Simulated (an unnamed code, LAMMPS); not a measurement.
## Localised basis functions on amorphous polypropylene (as short chains C8H18) at 300 K (78 atoms)

Aim: test how closely localised support functions follow the reference on amorphous polypropylene (as short chains C8H18) at 300 K (78 atoms), and at what cost. A setting counts as converged where the r.m.s. difference of forces stays under 1 % of the r.m.s. force.

Main program and level: unnamed code; Kohn-Sham DFT, PBE+D4, PAW (set soft_2), plane waves.

## 1. The structure

The cell holds 78 atoms: 24 C and 54 H. Cell: a = 8.864 Å, b = 8.864 Å, c = 8.864 Å, α = 90.0°, β = 90.0°, γ = 90.0°. 3 polypropylene chains of 2 units with methyl end groups placed at random, at 0.817 g/cm³; overlaps pushed apart, then 20 ps at 800 K with MMFF94 bonds, angles, torsions, charges and radii (Halgren, J. Comput. Chem. 17, 490 (1996)) in harmonic and 12-6 forms. Snapshot after 30 ps at 300 K and fixed volume.

Before any run, some limits are plain. The network of contacts between molecules at the start is that of the classical potential that made the cell, and needn't be the one that DFT or experiment would give. The density was typed from a rule of thumb and may lie off the real one at this temperature. Only the Γ point is sampled, in a cell whose shortest periodic width is 9 Å.

## 2. The classical run that made the cell

A classical potential supplies the starting structure, since it reaches far longer times than DFT.

This step: classical MD, MMFF94 bonds, angles, torsions, charges and radii (Halgren, J. Comput. Chem. 17, 490 (1996)) in harmonic and 12-6 forms; charges of ions scaled by 0.8 (LAMMPS 22 Jul 2025 - Update 4).

File in.lmp:

```
# amorphous polypropylene
units real
atom_style full
boundary p p p
bond_style harmonic
angle_style harmonic
dihedral_style opls
improper_style harmonic
special_bonds lj 0 0 0.5 coul 0 0 0.75
read_data data.lmp
neigh_modify delay 0 every 1 check yes one 4000
comm_modify cutoff 12.0
timestep 0.5
thermo_style custom step time temp pe press density
thermo_modify norm yes
# push overlapping molecules apart
pair_style soft 2.6
pair_coeff * * 0.0
variable a equal ramp(1,60)
fix ad all adapt 1 pair soft a * * v_a
velocity all create 800 24623 mom yes dist gaussian
fix lim all nve/limit 0.03
fix lan all langevin 800 800 50 24624 zero yes
thermo 1000
run 3000 post no
unfix ad
pair_style lj/cut 8.0
pair_modify mix arithmetic tail yes
pair_coeff 1 1 0.0678 3.3680   # C
pair_coeff 2 2 0.0216 2.5400   # H
thermo 100
minimize 1e-5 1e-3 300 3000
reset_timestep 0
velocity all create 800 24625 mom yes dist gaussian
# [... 13 lines left out ...]
compute msd all msd com yes
thermo 7500
fix md all nvt temp 300 300 100
run 30000 post no
print "== T300: mean square displacement over the hold $(c_msd[4]:%.2f) A^2"
unfix md
uncompute msd
write_dump all custom T300.dump id type xs ys zs modify sort id
```

Run with:

```bash
$ lmp -in in.lmp -log none -nocite
```

Numbers of over 12 decimals in the logs are rounded to 6 here.

The log of the run:

```text
LAMMPS (22 Jul 2025 - Update 4)
Reading data file ...
  orthogonal box = (0 0 0) to (8.86432 8.86432 8.86432)
  78 atoms
  orthogonal box = (0 0 0) to (8.86432 8.86432 8.86432)
  75 bonds
  144 angles
  189 dihedrals
WARNING: Bond/angle/dihedral extent > half of periodic box length
   Step          Time           Temp          PotEng         Press         Density
         0   0              800            0.20479427    -5562.5199      0.81699955
      1000   500            613.47261      2.379351       23904.196      0.81699955
      2000   1000           608.73164      2.5252246      52020.61       0.81699955
[... 40 lines left out ...]
WARNING: Bond/angle/dihedral extent > half of periodic box length
   Step          Time           Temp          PotEng         Press         Density
[... 2 lines left out ...]
     52500   51500          320.19923      0.32781885     6909.8869      0.81699955
     60000   59000          270.14484      0.3414027     -4060.5573      0.81699955
     67500   66500          296.7609       0.44708974     4036.5152      0.81699955
     72000   71000          270.21334      0.41993972     6197.4346      0.81699955
WARNING: Bond/angle/dihedral extent > half of periodic box length
== T300: mean square displacement over the hold 1.96 A^2
```

The input also reads data.lmp (atoms, bonds and types; not printed here).

## 3. Plane-wave single point

This run is the reference for what follows, at a cutoff of 420 eV.

File input.yaml:

```yaml
crystal:
  lattice:
    - [8.86432, 0.0, 0.0]
    - [0.0, 8.86432, 0.0]
    - [0.0, 0.0, 8.86432]
  atoms:
    - { symbol: C, position: [0.34169, 0.33868, 0.30422] }
    - { symbol: C, position: [0.30536, 0.43081, 0.44664] }
    - { symbol: C, position: [0.33992, 0.33599, 0.58783] }
    - { symbol: C, position: [0.30714, 0.43552, 0.72562] }
    - { symbol: C, position: [0.23278, 0.20093, 0.59745] }
    - { symbol: C, position: [0.247, 0.10585, 0.73498] }
    - { symbol: C, position: [0.13837, 0.96943, 0.72814] }
    - { symbol: C, position: [0.41157, 0.05105, 0.74777] }
    - { symbol: H, position: [0.28164, 0.23534, 0.28897] }
    - { symbol: H, position: [0.29576, 0.4101, 0.21016] }
    - { symbol: H, position: [0.46247, 0.30617, 0.30843] }
    - { symbol: H, position: [0.18833, 0.46042, 0.43229] }
    - { symbol: H, position: [0.37225, 0.53304, 0.4436] }
    - { symbol: H, position: [0.45812, 0.31641, 0.58525] }
    - { symbol: H, position: [0.3387, 0.37828, 0.83457] }
    - { symbol: H, position: [0.35288, 0.54095, 0.70679] }
    - { symbol: H, position: [0.1827, 0.44164, 0.72253] }
    - { symbol: H, position: [0.2545, 0.12423, 0.50013] }
    - { symbol: H, position: [0.1192, 0.22677, 0.58448] }
    - { symbol: H, position: [0.22855, 0.17721, 0.83528] }
    - { symbol: H, position: [0.16561, 0.8706, 0.65469] }
    - { symbol: H, position: [0.02873, 0.02531, 0.69669] }
    - { symbol: H, position: [0.10792, 0.91904, 0.83083] }
    - { symbol: H, position: [0.43813, 0.00313, 0.63977] }
    - { symbol: H, position: [0.48574, 0.14243, 0.77624] }
    - { symbol: H, position: [0.42771, 0.96651, 0.83451] }
    - { symbol: C, position: [0.88378, 0.35075, 0.2928] }
    - { symbol: C, position: [0.947, 0.43626, 0.16887] }
    - { symbol: C, position: [0.84082, 0.40614, 0.03282] }
    - { symbol: C, position: [0.88294, 0.25598, 0.95954] }
    - { symbol: C, position: [0.88983, 0.53383, 0.92047] }
    - { symbol: C, position: [0.82248, 0.53243, 0.75583] }
    - { symbol: C, position: [0.66046, 0.57111, 0.75335] }
    - { symbol: C, position: [0.92024, 0.64115, 0.64876] }
    - { symbol: H, position: [0.87331, 0.22746, 0.27204] }
    - { symbol: H, position: [0.76887, 0.38704, 0.32145] }
    - { symbol: H, position: [0.93869, 0.37859, 0.40121] }
    - { symbol: H, position: [0.94043, 0.55574, 0.20026] }
    - { symbol: H, position: [0.06911, 0.40766, 0.15435] }
    - { symbol: H, position: [0.72292, 0.42141, 0.06152] }
    - { symbol: H, position: [0.9897, 0.25889, 0.89086] }
    - { symbol: H, position: [0.79725, 0.22456, 0.87502] }
    - { symbol: H, position: [0.86872, 0.16754, 0.03676] }
    - { symbol: H, position: [0.85987, 0.648, 0.9677] }
    - { symbol: H, position: [0.00776, 0.52535, 0.92661] }
    - { symbol: H, position: [0.84118, 0.41938, 0.7167] }
    - { symbol: H, position: [0.62385, 0.57533, 0.63908] }
    - { symbol: H, position: [0.59301, 0.49542, 0.82218] }
    - { symbol: H, position: [0.64174, 0.68228, 0.80626] }
    - { symbol: H, position: [0.04692, 0.6354, 0.68242] }
    - { symbol: H, position: [0.91795, 0.61029, 0.53711] }
    - { symbol: H, position: [0.87646, 0.75256, 0.65641] }
    - { symbol: C, position: [0.06814, 0.87037, 0.26414] }
    - { symbol: C, position: [0.22296, 0.80361, 0.29121] }
    - { symbol: C, position: [0.32524, 0.79626, 0.1506] }
    - { symbol: C, position: [0.25871, 0.70107, 0.02654] }
    - { symbol: C, position: [0.48482, 0.7481, 0.18913] }
    - { symbol: C, position: [0.57868, 0.86411, 0.27233] }
    - { symbol: C, position: [0.71048, 0.78786, 0.3426] }
    - { symbol: C, position: [0.65309, 0.96669, 0.15644] }
    - { symbol: H, position: [0.01616, 0.89537, 0.36754] }
    - { symbol: H, position: [0.99598, 0.80921, 0.18734] }
    - { symbol: H, position: [0.06941, 0.98148, 0.21493] }
    - { symbol: H, position: [0.2112, 0.69164, 0.33645] }
    - { symbol: H, position: [0.27673, 0.87642, 0.37314] }
    - { symbol: H, position: [0.32978, 0.91572, 0.11036] }
    - { symbol: H, position: [0.33966, 0.68328, 0.93646] }
    - { symbol: H, position: [0.15528, 0.73872, 0.97567] }
    - { symbol: H, position: [0.23711, 0.58581, 0.06873] }
    - { symbol: H, position: [0.5486, 0.70999, 0.0886] }
    - { symbol: H, position: [0.47431, 0.649, 0.26078] }
    - { symbol: H, position: [0.52222, 0.92709, 0.36373] }
    - { symbol: H, position: [0.76556, 0.71272, 0.26255] }
    - { symbol: H, position: [0.79485, 0.86226, 0.38532] }
    - { symbol: H, position: [0.65943, 0.7285, 0.43733] }
    - { symbol: H, position: [0.73051, 0.91142, 0.07625] }
    - { symbol: H, position: [0.5545, 0.01251, 0.08807] }
    - { symbol: H, position: [0.711, 0.05604, 0.2087] }
kpoints:
  mp_grid: { grid: [1, 1, 1] }
hamiltonian:
  xc: pbe
  dispersion: d4
scf:
  occupations: { method: fixed }
output:
  forces: true
  stress: true
  populations: intrinsic
  dos:
    method: { smearing: { sigma: 0.08 } }
    de: 0.1
    projected: { site_lists: { C: [C], H: [H] } }
  eigenvalues: true
  write_density: true
  write_potential: true
  volumetric_format: npy
  elf: true
```

Run with:

```bash
$ dft run input.yaml --threads 4 --pin off --max-ram 8192MiB --backend cpu --events-out ev --progress --plain --runs-dir out
```

The log of the run:

```text
Engine: dft, aarch64-unknown-linux-gnu
Pseudopotentials: kind: paw
Pseudopotential: C, paw, valence charge 4, recommended cutoff 420 eV (normal), C.paw
Pseudopotential: H, paw, valence charge 1, recommended cutoff 420 eV (normal), H.paw
[... 5 lines on functional and potentials left out ...]
Crystal: 78 atoms, lattice volume = 696.524 Å³
Basis set: ecut = 420 eV, 13613 PW (Γ), exchange–correlation on 120×120×120 points (8 copies of the dense FFT grid, shifted against one another)
Bands: 153, of which v1, the nominal top of the filled ones, is band 75 counted from 1 (74 counted from 0)
Symmetry: 1 space group operations
Space group: P1 (ITA 1), of the structure as read, at distance tolerance 8.9e-5 Å
k-points: 1
[... 5 lines on functional and potentials left out ...]
Initial density: superposition of atomic densities (neutral atoms: chi_scale 0, normalization atom), corrected by the library's trained network
Initial wavefunctions: pseudopotential atomic-orbital guess
Functional: x = pbe(κ = 0.804, μ = 0.219515), c = pbe(β = 0.066725)
SCF iter   1: F=—  HF=-6894.040918 eV  |F-HF|=—  |Δ(HF+E_count)|=         —  Δρ=3.77e-3  dr2=1.06e-1  ethr=1.77e-3  ⟨swp⟩=5.0  Hψ=529  notcnv=0  defer=76
preconditioner: auto → Resta (q_TF=auto, 2.112 Å⁻¹)  ε∞=2.2  [insulator: Δε(μ)=5.790 eV  Ē_g=15.692 eV  n_scr=92 (ndim 8)  ℏωp=17.2 eV  f_vac=0.196  ε∞_Penn≈2.2]
SCF iter   2: F=—  HF=-6894.040751 eV  |F-HF|=—  |Δ(HF+E_count)|=   1.67e-4  Δρ=1.72e-3  dr2=2.34e-2  ethr=7.06e-5  ⟨swp⟩=3.0  Hψ=253  notcnv=0  defer=76
SCF iter   3: F=—  HF=-6894.050152 eV  |F-HF|=—  |Δ(HF+E_count)|=   9.40e-3  Δρ=5.26e-4  dr2=2.62e-3  ethr=1.56e-5  ⟨swp⟩=4.0  Hψ=161  notcnv=0  defer=76
SCF iter   4: F=—  HF=-6894.051009 eV  |F-HF|=—  |Δ(HF+E_count)|=   8.57e-4  Δρ=1.52e-4  dr2=2.24e-4  ethr=1.75e-6  ⟨swp⟩=3.0  Hψ=148  notcnv=0  defer=76
SCF iter   5: F=—  HF=-6894.051038 eV  |F-HF|=—  |Δ(HF+E_count)|=   2.90e-5  Δρ=4.79e-5  dr2=2.36e-5  ethr=1.50e-7  ⟨swp⟩=2.0  Hψ=149  notcnv=0  defer=76
SCF iter   6: F=—  HF=-6894.050941 eV  |F-HF|=—  |Δ(HF+E_count)|=   9.71e-5  Δρ=1.60e-5  dr2=1.92e-6  ethr=1.57e-8  ⟨swp⟩=2.0  Hψ=229  notcnv=0  defer=76
SCF iter   7: F=—  HF=-6894.050940 eV  |F-HF|=—  |Δ(HF+E_count)|=   1.34e-6  Δρ=4.47e-6  dr2=1.60e-7  ethr=1.28e-9  ⟨swp⟩=2.0  Hψ=155  notcnv=0  defer=76
SCF iter   8: F=-6894.050940 eV  HF=-6894.050940 eV  |F-HF|=2.87e-8  |Δ(HF+E_count)|=   1.46e-7  Δρ=1.73e-6  dr2=2.70e-8  ethr=6.67e-11  ⟨swp⟩=22.0  Hψ=1433  notcnv=0
SCF 1 converged in 8 iterations: F = -6894.050940 eV  dr2 = 2.70e-8
  greatest PAW one-centre occupation: 0.669 electrons in one spin orbital (limit 2), on the C atom at site 58 (counted from 0), in its partial waves of l = 0
WARN: The input density's exchange-correlation potential varies sharply where the density is thin. Do not read a vacuum level from v_tot or v_xc, or from such a field of the output density. On a cell that repeats whose density bears no net charge and no dipole along the vacuum's axis use v_es (v_loc + v_h of the components); [...]
SCF converged after 8 iterations
Free energy (F): -6894.050940 eV
Harris-Foulkes:  -6894.050940 eV  (|F-HF|=2.87e-8)
Internal energy: -6894.050940 eV  (E = F + TS)
E sigma→0 (E₀):  -6894.050940 eV
Fermi energy:    -2.047896 eV
--- Per-component energies (eV) ---
  E_band       = -1058.506668
  E_kinetic    = 2975.486951
  E_local      = -8772.002365  (includes V_loc(G=0)·N_el)
  E_nonlocal   = 744.452009
  E_hartree    = 3137.472061
  E_xc         = -1656.472211
  E_vxc        = -2076.434014  (∫ρ·V_xc dr)
  E_paw        = -2417.733027  (= ΣΔE_a)
  E_vpaw       = -204.882470  (= ΣTr[D̂ρ^β])
  E_aug_tail   = -0.075780  (compensation charges beyond the density's cutoff)
  E_ewald      = -901.818788
  E_disp       = -3.359789  (pairwise vdW)
  E_smearing   = -0.000000  (= −TS)
  E_closure    = -0.000000  (closes the sum)
  Σ components = -6894.050940   (vs F -6894.050940, Δ=0.00e0)
--- Forces (eV/Å), atoms counted from 1 ---
  atom   1  C      0.20473469     1.33835271    -0.27931933
  atom   2  C      0.39259251    -1.88967615    -0.56749650
  atom   3  C     -2.20604426     1.56037370     0.42622087
  atom   4  C     -1.52104662    -2.82758438     0.35830836
  atom   5  C      2.55516534    -1.32899740    -1.27845241
  atom   6  C      1.27299904    -1.51343004     1.09800338
  atom   7  C     -1.05235740     1.57311575    -1.23895086
  atom   8  C     -0.91659404    -0.00611759     0.39102277
  atom   9  H     -0.71795366    -0.88500546     0.39669477
  atom  10  H      1.29733954    -0.45643632    -0.04294391
  atom  11  H     -0.16987754     0.47727401    -0.78685236
  atom  12  H     -0.78336330     0.35311119     0.60473233
  atom  13  H      0.23916648     0.39440306     0.15351422
  atom  14  H      1.16488793    -0.96021747    -0.09922470
[...]
atom  77  H      1.14670769     0.17904511     0.17260161
  atom  78  H      0.71762465     1.33384009     0.62514890
  max |Σ_I F_I| component: 8.21e-5 eV/Å
--- Stress (GPa, compression-positive) ---
        2.104282       0.262529       0.075060
        0.262529       3.627531      -1.338162
        0.075061      -1.338162       3.854436
  P = ⅓ Tr σ = 3.1954 GPa (31.954 kbar)
--- Band table (eV) ---
  k-point 0: bands = ["-16.1775", "-16.1108", "-15.9178", "-15.0972", [... 137 levels ...], "11.1289", "11.1470", "11.2103", "11.3246", "11.4487", "11.4809", "11.6541", "11.7358", "11.7746", "11.8800", "12.0385", "12.0724"]
--- intrinsic populations: 78 sites ---
  site symbol       q [e]
     0      C      4.5078
     1      C      4.3013
     2      C      4.1318
[...]
77      H      0.8287
  spilling = -0.000000 (of n_electrons = 150.000000)
```

The job ended after 5.2 s (4 threads of Arm Neoverse V2, shared host; peak memory 0.64 GiB; 19 s of CPU time).

The column dr2 measures how far the density is from self-consistency, as an energy; F and HF (Harris–Foulkes) agree once it is small.

The program notes that the exchange-correlation potential is rough where the density is thin.

Numbers from this run:

- free energy: -6894.0509 eV
- free energy per atom: -88.3853 eV/atom
- SCF cycles: 8
- pressure: 3.195 GPa
- r.m.s. force component: 0.9381 eV/Å
- longest force: 4.042 eV/Å
- Fermi energy: -2.048 eV
- gap (highest filled to lowest empty level): 5.74 eV

The r.m.s. force component of 0.94 eV/Å and the pressure of 3.2 GPa set the scale for the differences below.

## 4. Support functions low

The cell is solved in localised support functions.

This step: Kohn-Sham DFT, PBE+D4, PAW (set soft_2), localised support functions (low) (unnamed code).

input.yaml, the sections that differ from step 3:

```yaml
scf:
  occupations: { method: fixed }
  eigensolver: { kind: { support_functions: { accuracy: low } } }
  max_iter: 150
output:
  forces: true
  eigenvalues: true
# crystal, kpoints, hamiltonian: as in step 3
```

The log of the run:

```text
Warning: scf.eigensolver.kind.support_functions: disabling space-group detection — the functions' gradient is summed over unrotated k-points, so no spatial operation reduces the k-mesh or symmetrises the density; time reversal is kept, so that k and −k are solved as one point where they differ and the mesh holds both, and exact exchange and, on two spinor components, a DFT+U term hold to it where the run has them: [...]
settings of this run that can trade accuracy for cost: scf.eigensolver.kind.support_functions; scf.eigensolver.kind.support_functions.accuracy: low [...]
[...]
Crystal: 78 atoms, lattice volume = 696.524 Å³
Basis set: ecut = 420 eV, 13613 PW (Γ), exchange–correlation on 128×128×128 points (8 copies of the dense FFT grid, shifted against one another)
Bands: 90, of which v1, the nominal top of the filled ones, is band 75 counted from 1 (74 counted from 0)
Symmetry: 1 space group operations
k-points: 1
[...]
SCF iter   1: F=—  HF=-6923.094173 eV  |F-HF|=—  |Δ(HF+E_count)|=         —  Δρ=1.20e-1  dr2=1.20e2  ethr=1.00e-1
[...]
SCF iter   8: F=—  HF=-6894.306652 eV  |F-HF|=—  |Δ(HF+E_count)|=   2.13e-3  Δρ=8.76e-5  dr2=1.16e-4  ethr=5.48e-7  κ⁻¹=4.9e-6(r=6)
SCF iter   9: F=-6894.307233 eV  HF=-6894.307237 eV  |F-HF|=4.67e-6  |Δ(HF+E_count)|=   5.85e-4  Δρ=3.69e-5  dr2=1.52e-5  ethr=7.74e-8
SCF 1 converged in 9 iterations: F = -6894.309403 eV  dr2 = 1.52e-5
[...]
SCF converged after 9 iterations
Stability not checked: this state was not tested for a lower state beside it, because the mixer in use, unlike msr1, does not test its closes by its own steps (another_mixer; see scf.mixing.algorithm and scf.lower_state_search)
Free energy (F): -6894.309403 eV
[...]
Internal energy: -6894.309403 eV  (E = F + TS)
E sigma→0 (E₀):  -6894.309403 eV
Fermi energy:    -2.048188 eV
[...]
Σ components = -6894.309403   (vs F -6894.309403, Δ=0.00e0)
--- Forces (eV/Å), atoms counted from 1 ---
  atom   1  C      0.20629993     1.33058995    -0.28811952
  atom   2  C      0.38768212    -1.87736278    -0.56678028
  atom   3  C     -2.19420294     1.55667932     0.42528115
  atom   4  C     -1.52507827    -2.82098289     0.36512607
[...]
atom  78  H      0.71362110     1.32656435     0.62075895
  max |Σ_I F_I| component: 1.76e-3 eV/Å
--- Band table (eV) ---
[...]
```

Run time: 28 s. Hardware: 4 threads; peak memory 1.6 GiB; 1.8 min of CPU time.

The program notes that the band table was not solved further than the SCF left it and it switched symmetry off.

Keys that differ from the reference: support_functions.accuracy = "low" and scf.max_iter = 150.

Forces differ from the reference by 5.9 meV/Å r.m.s., 0.63 % of their size, within a tolerance of 1 %; the energy by -3.3 meV/atom. It took 28 s and 9 cycles; the reference's time can't be set against it, since the two runs asked for unlike analyses.

(Part 1 of 3 ends here.)

[Logs are printed without paths, hosts, clocks, repeated set-up lines and the standing remarks that a program may print on its own settings, such as how far it seeks lower states.]

[Hosts, paths, dates, database ids (printed as entryN), source tags and the programs' standing remarks are cut or masked in the printed files.]

[The MMFF94 radii named for the starting cell were scaled by 0.96; in molecules described by MMFF94, hydrogen bound to N, O or S took a small fixed 12-6 site in their place.]
